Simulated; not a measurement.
# SrH2O2 (model structure) sheet: optical absorption

Wanted: the polarisability per area and the absorbance of a SrH2O2 (model structure) sheet. The cell was made here by substitution or stacking, whether or not such a phase is known.

Main program and level: unnamed code; DFT, PBE, plane-wave PAW, default files, scalar-relativistic, independent-particle optical response without local fields.

## 1. Set-up

The cell holds 5 atoms: 1 Sr, 2 O and 2 H. Its edges and angles: a = 3.755 Å, b = 3.755 Å, c = 32.606 Å, α = 90.0°, β = 90.0°, γ = 120.0°. All Ca replaced by Sr in a single layer of CaH2O2. Vacuum lies along c. The height across the vacuum is the one that the program set for its solve, not the one typed.

As a file:

```cif
data_structure
_symmetry_space_group_name_H-M 'P 1'
_symmetry_Int_Tables_number 1
_cell_length_a 3.7549
_cell_length_b 3.7549
_cell_length_c 32.6065
_cell_angle_alpha 90.000
_cell_angle_beta 90.000
_cell_angle_gamma 120.000
_cell_volume 398.13
loop_
_atom_site_label
_atom_site_type_symbol
_atom_site_fract_x
_atom_site_fract_y
_atom_site_fract_z
_atom_site_occupancy
Sr1 Sr 0.66667 0.33333 0.30989 1
O2 O 0.00000 0.00000 0.34678 1
O3 O 0.33333 0.66667 0.27300 1
H4 H 0.00000 0.00000 0.37741 1
H5 H 0.33333 0.66667 0.24237 1
```

## 2. Relaxation

Spectra hang on bond lengths, so the cell is first brought to its minimum.

This step: DFT, PBE, plane-wave PAW, default files, scalar-relativistic, relaxation.

input.yaml

```yaml
crystal:
  lattice:
    - [3.75487, 0.0, 0.0]
    - [-1.877435, 3.2518128, 0.0]
    - [0.0, 0.0, 20.208727]
  atoms:
    - { symbol: Sr, position: [0.66666667, 0.33333333, 0.5] }
    - { symbol: O, position: [0.0, 0.0, 0.55951876] }
    - { symbol: O, position: [0.33333333, 0.66666667, 0.44048124] }
    - { symbol: H, position: [0.0, 0.0, 0.60894398] }
    - { symbol: H, position: [0.33333333, 0.66666667, 0.39105602] }
  periodic: [true, true, false]
kpoints:
  mp_grid: { grid: [8, 8, 1] }
scf:
  occupations: { method: fermi_dirac, width: 0.05 }
hamiltonian:
  xc: pbe
  pseudopotentials: { kind: paw }
output:
  forces: true
  stress: true
relax:
  f_tol: 0.02
  max_steps: 50
  cell: {}
```

Command:

```console
dft run input.yaml --threads 4 --pin off --max-ram 8192MiB --backend cpu --events-out ev --progress --plain --runs-dir out
```

Numbers of over 12 decimals in the logs are rounded to 6 here.

The log of the run:

```text
Warning: crystal.periodic: the lattice vector that does not repeat stood 0.000° off the slab's normal, 20.209 Å along it as the deck builds it. The run solves the slab on a vector along the normal, 32.606 Å long, with every atom where it was (on the deck's vector they left 15.81 Å outside them, and the widest stretch free of ions among them is 1.20 Å). A fractional position that the run reports is one of the run's ce [...]
crystal.periodic: the lattice vector that does not repeat stood 0.000° off the slab's normal, 20.209 Å along it as the deck builds it. The run solves the slab on a vector along the normal, 32.606 Å long, with every atom where it was (on the deck's vector they left 15.81 Å outside them, and the widest stretch free of ions among them is 1.20 Å). A fractional position that the run reports is one of the run's cell, which [...]
Engine: dft, x86_64-unknown-linux-gnu
Pseudopotentials: kind: paw
Pseudopotential: Sr, paw, valence charge 10, recommended cutoff 420 eV (normal), Sr.paw
Pseudopotential: O, paw, valence charge 6, recommended cutoff 420 eV (normal), O.paw
Pseudopotential: H, paw, valence charge 1, recommended cutoff 420 eV (normal), H.paw
Functional definition: PBE
  parameter kappa = 0.804
  parameter beta = 0.066725
  exchange = pbe_x(kappa = kappa, mu = beta*pi^2/3)
  correlation = pbe_c(beta = beta)
Crystal: 5 atoms, lattice volume = 398.129 Å³
Basis set: ecut = 420 eV, 7801 PW (Γ), exchange–correlation on 54×54×450 points (8 copies of the dense FFT grid, shifted against one another)
Bands: 17, of which v1, the nominal top of the filled ones, is band 12 counted from 1 (11 counted from 0)
Symmetry: 12 space group operations
Space group: P-3m1 (ITA 164), of the structure as read, at distance tolerance 7.4e-5 Å
k-points: 10 of 64
Non-local potential: Sr, projectors of the file, l = 0: 3, l = 1: 2, l = 2: 2
Non-local potential: O, projectors of the file, l = 0: 2, l = 1: 2, l = 2: 1
Non-local potential: H, projectors of the file, l = 0: 2, l = 1: 1
PAW form: soft (Blöchl's): semilocal exchange-correlation on the pseudo side does not see the compensation charge
PAW one-centre angular grid: Sr, 110 points (default); XC on 64 Gauss nodes
PAW one-centre angular grid: O, 110 points (default); XC on 64 Gauss nodes
PAW one-centre angular grid: H, 110 points (default); XC on 64 Gauss nodes
Initial density: superposition of atomic densities (neutral atoms: chi_scale 0, normalization atom), corrected by the library's trained network
Initial wavefunctions: pseudopotential atomic-orbital guess
Functional: x = pbe(κ = 0.804, μ = 0.219515), c = pbe(β = 0.066725)
SCF iter   1: F=—  HF=-4714.854970 eV  |F-HF|=—  |Δ(HF+E_count)|=         —  Δρ=1.23e-3  dr2=5.62e-3  ethr=1.77e-3  ⟨swp⟩=11.3  Hψ=1445  notcnv=0
preconditioner: auto → none  [insulator: Δε(μ)=3.630 eV  Ē_g=14.006 eV  σ=0.050 eV  W_gap=1.00  n_scr=16 (ndim 8)  ℏωp=8.7 eV  f_vac=0.805  D(μ)=0.00/eV (n_scr^D=0)  ε∞_Penn≈1.4]
SCF iter   2: F=—  HF=-4714.856166 eV  |F-HF|=—  |Δ(HF+E_count)|=   1.20e-3  Δρ=3.27e-4  dr2=7.53e-4  ethr=2.34e-5  ⟨swp⟩=3.7  Hψ=480  notcnv=0  defer=7
SCF iter   3: F=—  HF=-4714.856151 eV  |F-HF|=—  |Δ(HF+E_count)|=   1.46e-5  Δρ=2.28e-4  dr2=1.63e-4  ethr=3.14e-6  ⟨swp⟩=2.2  Hψ=248  notcnv=0  defer=7
SCF iter   4: F=—  HF=-4714.856221 eV  |F-HF|=—  |Δ(HF+E_count)|=   6.99e-5  Δρ=1.94e-4  dr2=1.22e-4  ethr=6.80e-7  ⟨swp⟩=3.0  Hψ=296  notcnv=0  defer=7
SCF iter   5: F=—  HF=-4714.856210 eV  |F-HF|=—  |Δ(HF+E_count)|=   1.06e-5  Δρ=3.91e-5  dr2=5.74e-6  ethr=5.07e-7  ⟨swp⟩=2.2  Hψ=241  notcnv=0  defer=8
SCF iter   6: F=—  HF=-4714.856215 eV  |F-HF|=—  |Δ(HF+E_count)|=   4.18e-6  Δρ=5.09e-6  dr2=9.30e-8  ethr=4.17e-10  ⟨swp⟩=6.1  Hψ=1037  notcnv=0
SCF iter   7: F=-4714.856215 eV  HF=-4714.856215 eV  |F-HF|=1.16e-8  |Δ(HF+E_count)|=   1.54e-7  Δρ=1.82e-6  dr2=1.49e-8  ethr=3.88e-10  ⟨swp⟩=3.4  Hψ=705  notcnv=0
SCF 1 converged in 7 iterations: F = -4714.856215 eV  dr2 = 1.49e-8
  greatest PAW one-centre occupation: 0.987 electrons in one spin orbital (limit 2), on the Sr atom at site 0 (counted from 0), in its partial waves of l = 0
relax step   1: F+E_penalty+E_count = -4714.85621472 eV  Δ(F+E_penalty+E_count) = +0.000e0 eV  max|allowed force component| = 1.688e0 eV/Å  Δτ_max = 0.0000 Å  P = +3.038 N/m  Ω = 398.129 Å³  fix = [c, alpha, beta]  reactions: c +0.000 N/m  (7 SCF iters, dr2 threshold 1.00e-7 eV, accepted)
Crystal: 5 atoms, lattice volume = 417.997 Å³
Basis set: ecut = 420 eV, 8077 PW (Γ), exchange–correlation on 54×54×450 points (8 copies of the dense FFT grid, shifted against one another)
Initial density: handed on by an earlier stage of this run
Initial wavefunctions: those handed on with the density
iter 1 solved again at ethr=6.94e-4 eV; its pass at ethr=3.10e-3 eV (dr2=1.66e-1 eV) is discarded
SCF iter   1: F=—  HF=-4714.995456 eV  |F-HF|=—  |Δ(HF+E_count)|=         —  Δρ=6.17e-3  dr2=1.57e-1  ethr=6.94e-4  ⟨swp⟩=1.3  Hψ=1135  notcnv=0
preconditioner: auto → none  [insulator: Δε(μ)=3.514 eV  Ē_g=13.811 eV  σ=0.050 eV  W_gap=1.00  n_scr=16 (ndim 8)  ℏωp=8.5 eV  f_vac=0.810  D(μ)=0.00/eV (n_scr^D=0)  ε∞_Penn≈1.4]
SCF iter   2: F=—  HF=-4714.943930 eV  |F-HF|=—  |Δ(HF+E_count)|=   5.15e-2  Δρ=2.37e-3  dr2=8.00e-3  ethr=6.52e-4  ⟨swp⟩=4.3  Hψ=443  notcnv=0  defer=3
SCF iter   3: F=—  HF=-4714.943590 eV  |F-HF|=—  |Δ(HF+E_count)|=   3.40e-4  Δρ=1.21e-3  dr2=2.55e-3  ethr=3.34e-5  ⟨swp⟩=2.7  Hψ=359  notcnv=0  defer=3
SCF iter   4: F=—  HF=-4714.943572 eV  |F-HF|=—  |Δ(HF+E_count)|=   1.87e-5  Δρ=6.28e-4  dr2=2.95e-4  ethr=1.06e-5  ⟨swp⟩=2.2  Hψ=249  notcnv=0  defer=3
SCF iter   5: F=—  HF=-4714.943762 eV  |F-HF|=—  |Δ(HF+E_count)|=   1.91e-4  Δρ=2.39e-4  dr2=4.40e-5  ethr=1.23e-6  ⟨swp⟩=2.3  Hψ=247  notcnv=0  defer=3
SCF iter   6: F=—  HF=-4714.943793 eV  |F-HF|=—  |Δ(HF+E_count)|=   3.10e-5  Δρ=4.58e-5  dr2=1.77e-6  ethr=1.83e-7  ⟨swp⟩=2.5  Hψ=242  notcnv=0  defer=3
SCF iter   7: F=-4714.943795 eV  HF=-4714.943795 eV  |F-HF|=2.14e-8  |Δ(HF+E_count)|=   1.38e-6  Δρ=4.66e-6  dr2=1.98e-8  ethr=2.08e-9  ⟨swp⟩=6.5  Hψ=755  notcnv=0
SCF 2 converged in 7 iterations: F = -4714.943795 eV  dr2 = 1.98e-8
relax step   2: F+E_penalty+E_count = -4714.94379464 eV  Δ(F+E_penalty+E_count) = -8.758e-2 eV  max|allowed force component| = 4.364e-1 eV/Å  Δτ_max = 0.0565 Å  P = +0.131 N/m  Ω = 417.997 Å³  energy of the carried Pulay correction = -1.039e-2 eV  fix = [c, alpha, beta]  reactions: c +0.000 N/m  (7 SCF iters, dr2 threshold 5.00e-7 eV, accepted)
Crystal: 5 atoms, lattice volume = 432.946 Å³
Basis set: ecut = 420 eV, 8593 PW (Γ), exchange–correlation on 54×54×450 points (8 copies of the dense FFT grid, shifted against one another)
iter 1 solved again at ethr=9.78e-4 eV; its pass at ethr=3.10e-3 eV (dr2=2.35e-1 eV) is discarded
SCF iter   1: F=—  HF=-4715.000861 eV  |F-HF|=—  |Δ(HF+E_count)|=         —  Δρ=1.07e-2  dr2=2.49e-1  ethr=9.78e-4  ⟨swp⟩=1.4  Hψ=1243  notcnv=0
eigensolver tolerance schedule calibrated: the retry pair's looser diagonalisation under-reported the residual by θ = 0.06 (0.11/decade); ethr = c·dr2/N_el runs at the constant in force after the calibration composes with the one it found (an armed cap, an earlier calibration), c = 7.8e-2
preconditioner: auto → none  [insulator: Δε(μ)=3.993 eV  Ē_g=14.201 eV  σ=0.050 eV  W_gap=1.00  n_scr=16 (ndim 8)  ℏωp=8.4 eV  f_vac=0.823  D(μ)=0.00/eV (n_scr^D=0)  ε∞_Penn≈1.3]
SCF iter   2: F=—  HF=-4714.951677 eV  |F-HF|=—  |Δ(HF+E_count)|=   4.92e-2  Δρ=4.46e-3  dr2=2.36e-2  ethr=8.14e-4  ⟨swp⟩=3.9  Hψ=369  notcnv=0  defer=1
SCF iter   3: F=—  HF=-4714.954394 eV  |F-HF|=—  |Δ(HF+E_count)|=   2.72e-3  Δρ=2.34e-3  dr2=8.71e-3  ethr=7.72e-5  ⟨swp⟩=3.2  Hψ=379  notcnv=0  defer=1
SCF iter   4: F=—  HF=-4714.954598 eV  |F-HF|=—  |Δ(HF+E_count)|=   2.04e-4  Δρ=9.81e-4  dr2=1.83e-3  ethr=2.85e-5  ⟨swp⟩=2.7  Hψ=328  notcnv=0  defer=1
SCF iter   5: F=—  HF=-4714.954445 eV  |F-HF|=—  |Δ(HF+E_count)|=   1.53e-4  Δρ=1.27e-4  dr2=2.51e-5  ethr=5.97e-6  ⟨swp⟩=2.3  Hψ=257  notcnv=0  defer=2
SCF iter   6: F=—  HF=-4714.954474 eV  |F-HF|=—  |Δ(HF+E_count)|=   2.96e-5  Δρ=1.89e-5  dr2=8.02e-7  ethr=8.22e-8  ⟨swp⟩=2.7  Hψ=325  notcnv=0  defer=2
SCF iter   7: F=-4714.954474 eV  HF=-4714.954474 eV  |F-HF|=2.38e-8  |Δ(HF+E_count)|=   5.32e-8  Δρ=3.28e-6  dr2=4.07e-8  ethr=1.64e-9  ⟨swp⟩=6.3  Hψ=734  notcnv=0
SCF 3 converged in 7 iterations: F = -4714.954474 eV  dr2 = 4.07e-8
relax step   3: F+E_penalty+E_count = -4714.95447426 eV  Δ(F+E_penalty+E_count) = -1.068e-2 eV  max|allowed force component| = 3.031e-1 eV/Å  Δτ_max = 0.1126 Å  P = -0.217 N/m  Ω = 432.946 Å³  energy of the carried Pulay correction = -1.788e-2 eV  fix = [c, alpha, beta]  reactions: c -0.000 N/m  (7 SCF iters, dr2 threshold 5.00e-7 eV, accepted)
[...]
relax step   4: F+E_penalty+E_count = -4714.96401769 eV  Δ(F+E_penalty+E_count) = -9.543e-3 eV  max|allowed force component| = 1.180e-2 eV/Å  Δτ_max = 0.0364 Å  P = -0.007 N/m  Ω = 427.192 Å³  energy of the carried Pulay correction = -1.503e-2 eV  fix = [c, alpha, beta]  reactions: c -0.000 N/m  (6 SCF iters, dr2 threshold 5.00e-7 eV, accepted)
[...]
relax step   5: F+E_penalty+E_count = -4714.98741328 eV  Δ(F+E_penalty+E_count) = -2.340e-2 eV  max|allowed force component| = 1.509e-2 eV/Å  Δτ_max = 0.0000 Å  P = +0.310 N/m  Ω = 427.192 Å³  fix = [c, alpha, beta]  reactions: c +0.000 N/m  stress off target by 3.10e-1 N/m on what of the cell is left free  SCF on the basis re-selected at this cell (its energy is not comparable with the rows above)  (7 SCF iters)
[...]
relax step   6: F+E_penalty+E_count = -4714.98689390 eV  Δ(F+E_penalty+E_count) = +5.194e-4 eV  max|allowed force component| = 2.707e-2 eV/Å  Δτ_max = 0.0072 Å  P = +0.092 N/m  Ω = 430.654 Å³  energy of the carried Pulay correction = -1.789e-3 eV  fix = [c, alpha, beta]  reactions: c +0.000 N/m  (5 SCF iters, dr2 threshold 1.16e-7 eV, accepted)
[...]
relax step   7: F+E_penalty+E_count = -4714.98632027 eV  Δ(F+E_penalty+E_count) = +5.736e-4 eV  max|allowed force component| = 8.429e-3 eV/Å  Δτ_max = 0.0017 Å  P = +0.004 N/m  Ω = 431.957 Å³  energy of the carried Pulay correction = -2.489e-3 eV  fix = [c, alpha, beta]  reactions: c +0.000 N/m  (5 SCF iters, dr2 threshold 4.58e-8 eV, accepted)
iter 1 solved again at ethr=1.32e-6 eV; its pass at ethr=3.10e-3 eV (dr2=3.16e-4 eV) is discarded
SCF iter   1: F=—  HF=-4714.987621 eV  |F-HF|=—  |Δ(HF+E_count)|=         —  Δρ=5.81e-5  dr2=1.08e-6  ethr=1.32e-6  ⟨swp⟩=4.9  Hψ=2097  notcnv=0
eigensolver tolerance schedule: the retry pair's looser diagonalisation over-reported the residual by 291.53 of it (diagonalisation noise at 0.14 of the residual, at the tolerance the schedule requests for it); recorded, not acted on — ethr = c·dr2/N_el stays at c = 1.0e-1
preconditioner: auto → none  [insulator: Δε(μ)=3.713 eV  Ē_g=13.978 eV  σ=0.050 eV  W_gap=1.00  n_scr=16 (ndim 8)  ℏωp=8.4 eV  f_vac=0.812  D(μ)=0.00/eV (n_scr^D=0)  ε∞_Penn≈1.4]
SCF iter   2: F=—  HF=-4714.988486 eV  |F-HF|=—  |Δ(HF+E_count)|=   8.65e-4  Δρ=2.85e-5  dr2=3.98e-7  ethr=4.50e-9  ⟨swp⟩=3.5  Hψ=397  notcnv=0
SCF iter   3: F=—  HF=-4714.988828 eV  |F-HF|=—  |Δ(HF+E_count)|=   3.42e-4  Δρ=1.34e-5  dr2=1.32e-7  ethr=1.66e-9  ⟨swp⟩=2.4  Hψ=311  notcnv=0  defer=1
SCF iter   4: F=—  HF=-4714.988972 eV  |F-HF|=—  |Δ(HF+E_count)|=   1.43e-4  Δρ=1.34e-6  dr2=1.42e-9  ethr=5.50e-10  ⟨swp⟩=2.1  Hψ=306  notcnv=0  defer=1
SCF iter   5: F=—  HF=-4714.988976 eV  |F-HF|=—  |Δ(HF+E_count)|=   4.83e-6  Δρ=2.64e-7  dr2=8.52e-11  ethr=5.92e-12  ⟨swp⟩=3.5  Hψ=349  notcnv=0  defer=1
SCF iter   6: F=-4714.988977 eV  HF=-4714.988977 eV  |F-HF|=3.53e-9  |Δ(HF+E_count)|=   2.87e-7  Δρ=3.79e-8  dr2=3.65e-12  ethr=1.00e-12  ⟨swp⟩=9.3  Hψ=1029  notcnv=0
SCF 8 converged in 6 iterations: F = -4714.988977 eV  dr2 = 3.65e-12
relax step   8: F+E_penalty+E_count = -4714.98897664 eV  Δ(F+E_penalty+E_count) = -2.656e-3 eV  max|allowed force component| = 7.862e-3 eV/Å  Δτ_max = 0.0000 Å  P = +0.017 N/m  Ω = 431.957 Å³  fix = [c, alpha, beta]  reactions: c +0.000 N/m  stress off target by 1.72e-2 N/m on what of the cell is left free  SCF on the basis re-selected at this cell (its energy is not comparable with the rows above)  (6 SCF iters)
basis re-selected at this cell: Δ(F+E_penalty+E_count) = -2.656e-3 eV, ΔP = +0.013 N/m vs the last step (what re-selecting the basis moved, of the pressure what is left beyond the Pulay correction that the steps carried, after the strain that the cell walked since its last selection, with what the two solves' SCF thresholds leave and, on support functions, any second-order correction that the steps lacked; it is no m [...]
SCF converged after 6 iterations
Free energy (F): -4714.988977 eV
Harris-Foulkes:  -4714.988977 eV  (|F-HF|=3.53e-9)
Internal energy: -4714.988977 eV  (E = F + TS)
E sigma→0 (E₀):  -4714.988977 eV
Fermi energy:    -3.098064 eV
--- Per-component energies (eV) ---
  E_band       = -353.197964
  E_kinetic    = 625.186446
  E_local      = -28552.856383  (includes V_loc(G=0)·N_el)
  E_nonlocal   = 301.963136
  E_hartree    = 13880.567510
  E_xc         = -339.827529
  E_vxc        = -374.571453  (∫ρ·V_xc dr)
  E_paw        = -3012.388513  (= ΣΔE_a)
  E_vpaw       = -114.057098  (= ΣTr[D̂ρ^β])
  E_aug_tail   = 0.002368  (compensation charges beyond the density's cutoff)
  E_ewald      = 12382.363989
  E_smearing   = -0.000000  (= −TS)
  E_closure    = 0.000000  (closes the sum)
  Σ components = -4714.988977   (vs F -4714.988977, Δ=0.00e0)
--- Forces (eV/Å), atoms counted from 1 ---
  atom   1  Sr     0.00000000     0.00000000     0.00000000
  atom   2  O      0.00000000     0.00000000    -0.00760642
  atom   3  O      0.00000000    -0.00000000     0.00760642
  atom   4  H     -0.00000000     0.00000000     0.00786208
  atom   5  H      0.00000000    -0.00000000    -0.00786208
  max |Σ_I F_I| component: 4.63e-18 eV/Å
--- 2D stress c σ (N/m, compression-positive) ---
        0.017183       0.000000      -0.000000
       -0.000000       0.017183       0.000000
       -0.000000       0.000000       0.000000
  P = ½ c Tr σ = 0.0172 N/m
--- Relaxed structure (6 steps of the walk, 6 accepted, 2 SCFs on fresh bases) ---
  F+E_penalty+E_count = -4714.98897664 eV   max|allowed force component| = 7.862e-3 eV/Å   (the final SCF, on the basis selected at the relaxed cell)
  cell:  # Å, volume = 431.9571 Å³
    - [3.911137, 0.0, 0]
    - [-1.955569, 3.387144, 0]
    - [0, 0, 32.606477]
  atoms:
    - { symbol: Sr, position: [0.666667, 0.333333, 0.309888] }
    - { symbol: O, position: [-6.476300973533495e-17, -3.700743411970604e-17, 0.346162] }
    - { symbol: O, position: [0.333333, 0.666667, 0.273614] }
    - { symbol: H, position: [-6.476300973533495e-17, -3.700743411970604e-17, 0.375837] }
    - { symbol: H, position: [0.333333, 0.666667, 0.243939] }
```

The job ended after 13 s (4 threads of Intel Xeon Platinum 8488C (Sapphire Rapids), shared host; peak memory 0.78 GiB).

With the open boundary the program solves in a cell lengthened to 32.6 Å along the normal; volumes below are of that cell.

Step by step:

| step | energy less that of the first step (eV) | largest force component (eV/Å) | volume (Å³) |
| --- | --- | --- | --- |
| 1 | 0.0000 | 1.6883 | 398.13 |
| 2 | -0.0876 | 0.4364 | 418.00 |
| 3 | -0.0983 | 0.3031 | 432.95 |
| 4 | -0.1078 | 0.0118 | 427.19 |
| 5* | -0.1312 | 0.0151 | 427.19 |
| 6 | -0.1307 | 0.0271 | 430.65 |
| 7 | -0.1301 | 0.0084 | 431.96 |
| 8* | -0.1328 | 0.0079 | 431.96 |

Relaxation steps marked * repeat the geometry before them on a plane-wave basis chosen anew for their cell, so energy and pressure can jump there.

The run keeps the 12 symmetry operations that it works with, so distortions that break them were not tested.

| cell as run | before | after | change |
| --- | --- | --- | --- |
| a (Å) | 3.755 | 3.911 | +4.2 % |
| b (Å) | 3.755 | 3.911 | +4.2 % |

The atoms that moved most (Å, along periodic axes as changes of fractional coordinates times the final cell, across vacuum about the mean position):

| atom | dx | dy | dz | length |
| --- | --- | --- | --- | --- |
| H5 | 0.000 | 0.000 | 0.051 | 0.051 |
| H4 | 0.000 | 0.000 | -0.051 | 0.051 |
| O3 | 0.000 | 0.000 | 0.020 | 0.020 |
| O2 | 0.000 | 0.000 | -0.020 | 0.020 |

Final coordinates:

```cif
data_structure
_symmetry_space_group_name_H-M 'P 1'
_symmetry_Int_Tables_number 1
_cell_length_a 3.9111
_cell_length_b 3.9111
_cell_length_c 32.6065
_cell_angle_alpha 90.000
_cell_angle_beta 90.000
_cell_angle_gamma 120.000
_cell_volume 431.96
loop_
_atom_site_label
_atom_site_type_symbol
_atom_site_fract_x
_atom_site_fract_y
_atom_site_fract_z
_atom_site_occupancy
Sr1 Sr 0.66667 0.33333 0.30989 1
O2 O 0.00000 0.00000 0.34616 1
O3 O 0.33333 0.66667 0.27361 1
H4 H 0.00000 0.00000 0.37584 1
H5 H 0.33333 0.66667 0.24394 1
```

The relaxation ends with a largest force component of 0.0079 eV/Å.

(Continued in part 2 of 2.)

[Logs are printed without paths, hosts, clocks, repeated set-up lines and the standing remarks that a program may print on its own settings, such as how far it seeks lower states.]

[Hosts, paths, dates, database ids (printed as entryN), source tags and the programs' standing remarks are cut or masked in the printed files.]
